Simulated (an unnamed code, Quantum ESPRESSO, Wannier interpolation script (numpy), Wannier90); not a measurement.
# FePt: Hall response at cheaper and tighter settings, part 2 of 2

Aim: repeat the whole chain for FePt with tighter settings, and see what each step buys.

unnamed code; PBE, plane waves, spinors with spin–orbit coupling; Wannier interpolation.

So far. Step 5 (The state with spin–orbit coupling, the unnamed code): Against the run before, the free energy moves by -539 meV an atom. Step 6 (Overlaps and projections): The run wrote the overlaps, projections and energies for the next step.

### Step 7. Interpolation on dense meshes

Level of this step: Wannier interpolation of PBE plane-wave DFT on spinors with spin-orbit coupling, norm-conserving fully relativistic potentials; rigid bands, intrinsic parts; majority spin along the axis (Wannier interpolation script (numpy)).

The script again builds its own model from the overlaps and sums it.

berry.in

```
seed = w
model = projections
fermi_energy = 20.68937
temperature = 300
threads = 16
electrons = 18
moments = 0.000 -0.000 2.866  0.000 0.000 0.369
meshes = 35 35 28  75 75 60  110 110 88
reduce_mesh = true
outer_window = 10.92 63.54
frozen_window = 10.92 23.69
subspace_iterations = 15
spread_steps = 150
start = atomic
broadening = 0.1
plane = -0.0 -0.5 -0.5  0 1 0  0 0 1
plane_points = 61
node_window = 0.2
node_mesh = 14
tight_binding_limit = true
bands_file = bands.tsv
path = 0 0 0  0 0.5 0  0.5 0.5 0  0 0 0  0 0 0.5  0 0.5 0.5
check_window = 1.5
```

Started as:

```console
> python berry.py berry.in
```

Numbers of over 12 decimals in the logs are rounded to 6 here.

The log of the run:

```text
Wannier interpolation of Berry-phase quantities

 bands 88, functions 36, k-points 100 (5 5 4), neighbours 6
 states in the outer window: 64 to 71; frozen: 20 to 24
 subspace: Omega_I = 24.9443 A^2 after 15 iterations; least singular value of the projections 6.51e-02; spread descent 59 steps; share on the trial orbitals 0.9888
 total spread 40.4580 A^2
   n      centre (A)                     spread (A^2)
   1    0.0000    0.0001    0.0001     1.3926
   2   -0.0001   -0.0001    0.0001     1.4051
   3    0.0000    0.0000   -0.0001     1.6691
   4    0.0000    0.0000   -0.0002     1.7526
   5    0.0000    0.0000    0.0000     1.6313
   6    0.0001    0.0000    0.0000     1.6795
[...]
sums are averaged over 16 operations of the point group (8 with time reversal)
 Fermi level of the model for 18 electrons at 300 K: 20.7518 eV (+62 meV from the typed one)

 bands on the path within 1.5 eV of the Fermi level: miss against the run's own, r.m.s. 18.9 meV, largest 166 meV (1097 levels)
 model ready after 11 s

 anomalous Hall conductivity at the Fermi level (S/cm)
   mesh            T = 0: yz          zx          xy    |  T: yz          zx          xy       seconds   points summed
   35   35   28          0.0         0.0      -855.2  |         0.0         0.0      -823.1       6.0     34300
   75   75   60          0.0         0.0      -827.1  |         0.0         0.0      -830.0       4.9     28800
  110  110   88          0.0         0.0      -842.5  |         0.0         0.0      -827.2      18.0     93600
 mesh 35 35 28: spin Hall z:xy x:yz y:zx     355.8     889.7     298.0; orbital    1618.4    1384.7    1567.5; Nernst   0.000   0.000  -0.561
 mesh 75 75 60: spin Hall z:xy x:yz y:zx     350.8     935.5     291.0; orbital    1600.1    1430.7    1569.9; Nernst   0.000   0.000  -0.293
 mesh 110 110 88: spin Hall z:xy x:yz y:zx     349.2     953.8     291.0; orbital    1601.7    1437.7    1575.7; Nernst   0.000   0.000  -0.647
 without the off-diagonal position elements, mesh 75 75 60, at T:         0.0         0.0      -820.1
 largest part removed by the averaging on the shifted mesh 35 35 28 (noise of model and mesh): ahc 2, shc 100, ohc 73

 at the Fermi level, T = 300 K: states below 18.000, density of states 1.340 /eV a cell
 anomalous Nernst conductivity yz zx xy (A/(m K)):     0.000     0.000    -0.647
 plasma energies xx yy zz (eV):    6.416    6.416    5.553
 spin moment of the model (muB):    0.000    0.000    3.342
 orbital moment about the atoms (muB):   0.0000   0.0000   0.1369
 spin Hall conductivity ((hbar/e) S/cm); rows current, columns field
   x         0.0        0.0        0.0
             0.0        0.0      953.8
             0.0     -291.0        0.0
   y         0.0        0.0     -953.8
             0.0        0.0        0.0
           291.0        0.0        0.0
   z         0.0      349.2        0.0
          -349.2        0.0        0.0
             0.0        0.0        0.0
 orbital (atom-centred) Hall conductivity ((hbar/e) S/cm); rows current, columns field
   x         0.0        0.0        0.0
             0.0        0.0     1437.7
             0.0    -1575.7        0.0
   y         0.0        0.0    -1437.7
             0.0        0.0        0.0
          1575.7        0.0        0.0
   z         0.0     1601.7        0.0
         -1601.7        0.0        0.0
             0.0        0.0        0.0
[...]
curvature map on 61 x 61 points: largest |Omega| x y z (A^2)        0.0      249.8      391.1

 touching points of neighbouring bands within 0.2 eV: 9 found (3 s; the search isn't exhaustive)
    k (fractional)              lower band  E-EF (eV)  Chern number
   0.2594   0.2594   0.1165       18       0.189 line or unresolved
  -0.2594  -0.2594  -0.1165       18       0.189 line or unresolved
   0.2594   0.2594  -0.1165       18       0.189 line or unresolved
  -0.2594   0.2594   0.1165       18       0.189 line or unresolved
   0.2594  -0.2594   0.1165       18       0.189 line or unresolved
  -0.2594  -0.2594   0.1165       18       0.189 line or unresolved
   0.2594  -0.2594  -0.1165       18       0.189 line or unresolved
  -0.2594   0.2594  -0.1165       18       0.189 line or unresolved
   0.0000   0.0000  -0.2035       19       0.095       +1

 done after 51 s
```

Elapsed: 52 s, on 16 threads of Intel Xeon 6975P-C (Granite Rapids), shared host; peak memory 0.46 GiB; 9.2 min of CPU time.

Counting electrons on the dense mesh moves the Fermi energy by +62 meV from the typed one; the mesh and smearing of the self-consistent run and the miss of the model all enter. All sums of the script use the moved value.

The model follows the run's bands within 1.5 eV of the Fermi energy to 19 meV r.m.s. and 166 meV at worst, inside the 50 and 400 meV that were set as limits.

On the meshes from coarse to fine the Hall conductivity along the spin axis at 300 K reads -823, -830 and -827 S/cm. The last step changes it by under 1 %, so at the Fermi energy the sum has settled for this model.

On the meshes from coarse to fine the spin Hall component z:xy at 300 K reads 356, 351 and 349 (hbar/e) S/cm. The last step changes it by under 1 %, so at the Fermi energy the sum has settled for this model.

### Step 8. The state with spin–orbit coupling, the unnamed code

The chain is run anew with the cutoff, the self-consistent mesh, the Wannier mesh and the top of the frozen window raised together, so their effects aren't told apart.

Starting order: parallel moments, majority spin along (0.00, 0.00, 1.00).

input.yaml

```yaml
crystal:
  lattice:
    - [2.7235, 0.0, 0.0]
    - [0.0, 2.7235, 0.0]
    - [0.0, 0.0, 3.72]
  atoms:
    - { symbol: Fe, position: [0.0, 0.0, 0.0], spin: 2.8, spin_axis: [0.0, 0.0, 1.0] }
    - { symbol: Pt, position: [0.5, 0.5, 0.5] }
kpoints:
  mp_grid: { grid: [10, 10, 7] }
  band_path:
    path:
      - [0.0, 0.0, 0.0]
      - [0.0, 0.5, 0.0]
      - [0.5, 0.5, 0.0]
      - [0.0, 0.0, 0.0]
      - [0.0, 0.0, 0.5]
      - [0.0, 0.5, 0.5]
    npoints: 15
scf:
  occupations: { method: fermi_dirac, width: 0.05 }
  n_extra_bands: 20
  max_iter: 120
hamiltonian:
  xc: pbe
  pseudopotentials: { kind: nc_fr }
magnetization:
  noncollinear: true
  spin_orbit: true
basis:
  ecutwfc: 1220.0
output:
  write_bands: true
  eigenvalues: true
checkpoint:
  write: ck
```

Started as:

```console
> dft run input.yaml --threads 16 --pin off --max-ram 30720MiB --backend cpu --events-out ev --progress --plain --runs-dir out
```

The log of the run:

```text
[...]
Crystal: 2 atoms, lattice volume = 27.593 Å³
Basis set: ecut = 1220 eV, 2653 PW (Γ)
Bands: 54, of which v1, the nominal top of the filled ones, is band 34 counted from 1 (33 counted from 0)
Symmetry: 8 space group operations + 8 with time reversal
[...]
k-points: 84 of 700 (time reversal used)
[...]
k-point 0: bands = [... 30 lower, 20.0095, 20.1499, 20.2361, 20.6264, 21.4812, 22.4102, 22.5634, 22.6490, ... 16 higher]
  k-point 1: bands = [... 30 lower, 19.7531, 20.0352, 20.1972, 20.4697, 21.2476, 21.6573, 22.1009, 22.2446, ... 16 higher]
  k-point 2: bands = [... 30 lower, 19.4286, 19.6723, 19.7480, 20.0015, 20.1159, 20.2951, 21.3362, 21.7046, ... 16 higher]
  k-point 83: bands = [... 30 lower, 19.6205, 19.7758, 21.2800, 21.6258, 21.7460, 22.5986, 26.2067, 27.0048, ... 16 higher]
[key lines of the parts left out:]
SCF converged after 13 iterations
Magnetization: |M| = 3.3364 μB,  M = (+0.0000, -0.0000, +3.3364) μB
Free energy (F): -6970.388930 eV
Fermi energy:    20.788202 eV
```

The job ended after 8 s (16 threads; peak memory 2 GiB).

Numbers from this step:

| Quantity | Value |
| --- | --- |
| Fermi energy | 20.79 eV |
| magnetization | 3.336 μB |

The run ends ferromagnetic, in the typed pattern.

Against the run before, the free energy moves by -89 meV an atom.

### Step 9. The Wannier set

The Wannier step is made anew for this run.

Trial orbitals: Fe 4s, Fe 4p, Fe 3d, Pt 6s, Pt 6p and Pt 5d (36 spinor functions). The windows are counted from the Fermi energy of the run before: outer to 43.2 eV above it, frozen to 4.0 eV.

input.yaml, the sections that differ from step 8:

```yaml
kpoints:
  mp_grid: { grid: [10, 10, 7] }
checkpoint:
  read: ck
  post_process_only: true
output:
  wannier:
    kmesh: [6, 6, 5]
    projections:
      - { species: Fe, l: s, shell: 4 }
      - { species: Fe, l: p, shell: 4 }
      - { species: Fe, l: d, shell: 3 }
      - { species: Pt, l: s, shell: 6 }
      - { species: Pt, l: p, shell: 6 }
      - { species: Pt, l: d, shell: 5 }
    seedname: w
    disentanglement:
      window: [10.92, 64.04]
      frozen_window: [10.92, 24.79]
      conv_tol: 1.0e-07
      mix: 1.0
    minimise: true
    conv_tol: 1.0e-05
    max_iter: 1500
    write_tb: true
    ahc: { kmesh: [18, 18, 15], sigma_tolerance_s_per_cm: 50.0 }
# crystal, scf, hamiltonian, magnetization, basis: as in step 8
```

The log of the run:

```text
[...]
Fe: the file doesn't list 4p, so it is added from the neutral free atom
Pt: the file doesn't list 6p, so it is added from the neutral free atom
[...]
Crystal: 2 atoms, lattice volume = 27.593 Å³
Basis set: ecut = 1220 eV, 2653 PW (Γ)
Bands: 54, of which v1, the nominal top of the filled ones, is band 34 counted from 1 (33 counted from 0)
Symmetry: 8 space group operations + 8 with time reversal
[...]
WARN: <dir> 852 periodic images of 792 elements of H(R) lie 4.88e-4 to 1.95e-3 Å beyond their element's nearest image, near the 9.77e-4 Å window within which an element is shared among its images; whether they share it moves the interpolated H(k) by 8.6e-3 eV (Frobenius norm, root mean square over the Brillouin zone); at the model's own mesh points H(k) does not change
[key lines of the parts left out:]
Magnetization: |M| = 3.3364 μB,  M = (+0.0000, -0.0000, +3.3364) μB
Free energy (F): -6970.388930 eV
Fermi energy:    20.788202 eV
```

It took 28 s on 16 threads; peak memory 3.1 GiB.

Numbers from this step:

```yaml
gauge_invariant_spread: 25.50 Å²
total_spread: 32.05 Å²
line_searches_of_the_spread: 42
subspace_iterations: 115
mean_miss_of_frozen_states_between_mesh_points: 0.003900 eV
```

The run warns that some states missed the solver's threshold; the test on the path below shows whether that reached the model.

### Step 10. Sums over the zone

The script again builds its own model from the overlaps and sums it.

berry.in

```
seed = w
model = projections
fermi_energy = 20.78820
temperature = 300
threads = 16
electrons = 18
moments = 0.000 -0.000 2.855  0.000 -0.000 0.361
meshes = 36 36 30  72 72 60  108 108 90
reduce_mesh = true
outer_window = 10.92 63.54
frozen_window = 10.92 24.79
subspace_iterations = 15
spread_steps = 150
start = atomic
broadening = 0.1
plane = -0.5 -0.5 -0.0  1 0 0  0 1 0
plane_points = 61
node_window = 0.2
node_mesh = 14
tight_binding_limit = true
bands_file = bands.tsv
path = 0 0 0  0 0.5 0  0.5 0.5 0  0 0 0  0 0 0.5  0 0.5 0.5
check_window = 1.5
```

Started as:

```console
> python berry.py berry.in
```

The log of the run:

```text
Wannier interpolation of Berry-phase quantities

 bands 88, functions 36, k-points 180 (6 6 5), neighbours 6
 states in the outer window: 62 to 71; frozen: 20 to 24
 subspace: Omega_I = 25.6077 A^2 after 15 iterations; least singular value of the projections 6.46e-02; spread descent 62 steps; share on the trial orbitals 0.9903
 total spread 41.6048 A^2
   n      centre (A)                     spread (A^2)
   1    0.0000    0.0000    0.0000     1.4262
   2    0.0000    0.0000    0.0000     1.4412
   3    0.0000    0.0000    0.0000     1.7518
   4    0.0000    0.0000    0.0000     1.8206
   5    0.0000    0.0000    0.0000     1.6995
   6    0.0000    0.0000    0.0000     1.7633
[...]
sums are averaged over 16 operations of the point group (8 with time reversal)
 Fermi level of the model for 18 electrons at 300 K: 20.7604 eV (-28 meV from the typed one)

 bands on the path within 1.5 eV of the Fermi level: miss against the run's own, r.m.s. 3.9 meV, largest 20 meV (1096 levels)
 model ready after 19 s

 anomalous Hall conductivity at the Fermi level (S/cm)
   mesh            T = 0: yz          zx          xy    |  T: yz          zx          xy       seconds   points summed
   36   36   30          0.0         0.0      -840.7  |         0.0         0.0      -849.6       6.2     38880
   72   72   60          0.0         0.0      -839.4  |         0.0         0.0      -840.9       5.8     35280
  108  108   90          0.0         0.0      -802.6  |         0.0         0.0      -855.0      15.1     99000
 mesh 36 36 30: spin Hall z:xy x:yz y:zx     344.8     956.3     272.9; orbital    1567.0    1387.1    1574.8; Nernst   0.000   0.000   0.029
 mesh 72 72 60: spin Hall z:xy x:yz y:zx     332.2     957.6     282.4; orbital    1562.3    1391.4    1573.6; Nernst   0.000   0.000  -0.351
 mesh 108 108 90: spin Hall z:xy x:yz y:zx     333.7     954.0     282.9; orbital    1562.5    1412.1    1571.7; Nernst   0.000   0.000  -0.576
 without the off-diagonal position elements, mesh 72 72 60, at T:         0.0         0.0      -831.5
 largest part removed by the averaging on the shifted mesh 36 36 30 (noise of model and mesh): ahc 1, shc 67, ohc 59

 at the Fermi level, T = 300 K: states below 18.000, density of states 1.338 /eV a cell
 anomalous Nernst conductivity yz zx xy (A/(m K)):     0.000     0.000    -0.576
 plasma energies xx yy zz (eV):    6.323    6.323    5.539
 spin moment of the model (muB):    0.000    0.000    3.337
 orbital moment about the atoms (muB):   0.0000   0.0000   0.1356
 spin Hall conductivity ((hbar/e) S/cm); rows current, columns field
   x         0.0        0.0        0.0
             0.0        0.0      954.0
             0.0     -282.9        0.0
   y         0.0        0.0     -954.0
             0.0        0.0        0.0
           282.9        0.0        0.0
   z         0.0      333.7        0.0
          -333.7        0.0        0.0
             0.0        0.0        0.0
 orbital (atom-centred) Hall conductivity ((hbar/e) S/cm); rows current, columns field
   x         0.0        0.0        0.0
             0.0        0.0     1412.1
             0.0    -1571.7        0.0
   y         0.0        0.0    -1412.1
             0.0        0.0        0.0
          1571.7        0.0        0.0
   z         0.0     1562.5        0.0
         -1562.5        0.0        0.0
             0.0        0.0        0.0
[...]
curvature map on 61 x 61 points: largest |Omega| x y z (A^2)        0.0        0.0       18.2

 touching points of neighbouring bands within 0.2 eV: 3 found (3 s; the search isn't exhaustive)
    k (fractional)              lower band  E-EF (eV)  Chern number
  -0.4142   0.3684   0.0000       16      -0.189 line or unresolved
   0.3682  -0.4140   0.0000       16      -0.194 line or unresolved
   0.0000   0.0000  -0.2040       19       0.079       +1

 done after 58 s
```

Run time: 59 s. Hardware: 16 threads; peak memory 0.7 GiB; 9.2 min of CPU time.

Counting electrons on the dense mesh moves the Fermi energy by -28 meV from the typed one; the mesh and smearing of the self-consistent run and the miss of the model all enter. All sums of the script use the moved value.

The model follows the run's bands within 1.5 eV of the Fermi energy to 3.9 meV r.m.s. and 20 meV at worst, inside the 50 and 400 meV that were set as limits.

On the meshes from coarse to fine the Hall conductivity along the spin axis at 300 K reads -850, -841 and -855 S/cm. The last step changes it by about 2 %, so at the Fermi energy the sum has settled for this model.

On the meshes from coarse to fine the spin Hall component z:xy at 300 K reads 345, 332 and 334 (hbar/e) S/cm. The last step changes it by under 1 %, so at the Fermi energy the sum has settled for this model.

### Step 11. Trends

```tsv
run	Hall conductivity along the spin axis (S/cm)	spin Hall conductivity ((hbar/e) S/cm)	miss along the path near the Fermi energy, r.m.s. (eV)	core-minutes
860 eV, SCF 6×6×5, Wannier 4×4×3	-784	342	0.0278	15
980 eV, SCF 8×8×6, Wannier 5×5×4	-827	349	0.0189	18
1220 eV, SCF 10×10×7, Wannier 6×6×5	-855	334	0.00387	25
```

The runs together. Anomalous Hall conductivity against shift of the Fermi energy, zero at the neutral filling:

```tsv
shift of the Fermi energy (eV)	860 eV, SCF 6×6×5, Wannier 4×4×3 (S/cm)	980 eV, SCF 8×8×6, Wannier 5×5×4 (S/cm)	1220 eV, SCF 10×10×7, Wannier 6×6×5 (S/cm)
-1.50	-1099	-1253	-1336
-1.40	-1356	-1371	-1403
-1.35	-1380	-1470	-1465
-1.25	-1288	-1427	-1581
-1.20	-1251	-1386	-1454
-1.10	-1638	-1339	-1435
-1.00	-1925	-1646	-1725
-0.95	-1861	-1569	-1655
-0.85	-1985	-1833	-1978
-0.75	-1994	-2059	-2147
-0.70	-1995	-1972	-2153
-0.60	-1986	-2072	-2273
-0.55	-1700	-1947	-1989
-0.45	-1312	-1408	-1414
-0.35	-1137	-1191	-1181
-0.30	-1064	-1159	-1123
-0.20	-934	-1059	-1043
-0.10	-844	-929	-930
-0.05	-814	-872	-894
0.00	-784	-827	-855
0.05	-755	-781	-816
0.10	-735	-742	-776
0.20	-686	-672	-696
0.30	-610	-585	-578
0.35	-550	-519	-501
0.45	-190	-131	-113
0.55	80.6	259	252
0.60	-18.4	127	126
0.70	-72.2	-84.3	-109
0.75	12.7	-46.3	-78
0.85	-71.8	-223	-232
0.95	-242	-110	-133
1.00	71.8	250	169
1.10	902	870	818
1.20	1302	1165	1163
1.25	1250	1168	1180
1.35	1049	1126	1159
1.40	949	1066	1066
1.50	633	822	841
```

### Step 12. Outcome

```yaml
hall_conductivity_along_the_spin_axis_860_ev_scf_6x6x5_wannier_4x4x3: -784 S/cm
hall_conductivity_along_the_spin_axis_980_ev_scf_8x8x6_wannier_5x5x4: -827 S/cm
hall_conductivity_along_the_spin_axis_1220_ev_scf_10x10x7_wannier_6x6x5: -855 S/cm
```

In words: From the first to the last of the runs compared the Hall conductivity along the spin axis goes from -784 to -855 S/cm, at 1.7 times the cost; the last two runs agree within 4 %. The spin Hall value goes 342 → 349 → 334. Some of the Wannier steps also ran the program's own minimisation, which adds to their cost and isn't used in the sums. Even the last cutoff lies under the one recommended for the potentials. The net moment goes 3.34 → 3.36 → 3.34 μB, and the miss along the path 28 → 19 → 3.9 meV. Only the intrinsic part is computed; wherever there are carriers, scattering adds side-jump and skew parts of either sign. The typed magnetic state was kept.

Computed beside measured (sizes):

```tsv
run	computed (S/cm)	measured	ratio
860 eV, SCF 6×6×5, Wannier 4×4×3	784	1267	0.62
980 eV, SCF 8×8×6, Wannier 5×5×4	827	1267	0.65
1220 eV, SCF 10×10×7, Wannier 6×6×5	855	1267	0.67
```

How well it matches: The last run gives 0.67 of the measured value, the right size but not more. The cited paper computes 818 S/cm itself, close to the value here, so the miss is not peculiar to this run. The measured part still holds the side jump, and samples differ; the intrinsic part is sensitive to where the functional puts states near the Fermi energy.

[Logs and program files are shortened in this print: banners, set-up blocks, solver, clock and traceback lines can be left out without a mark of their own.]

[Logs are printed without paths, hosts, clocks, repeated set-up lines and the standing remarks that a program may print on its own settings, such as how far it seeks lower states.]

[Hosts, paths, dates, database ids (printed as entryN), source tags and the programs' standing remarks are cut or masked in the printed files.]

[Where a cell is said to come from a database of computed structures, the database is the Materials Project.]

[Lattice constants of own cells that a recipe calls measured were typed without a cited source.]

[This study's Quantum ESPRESSO runs used version 7.5.]
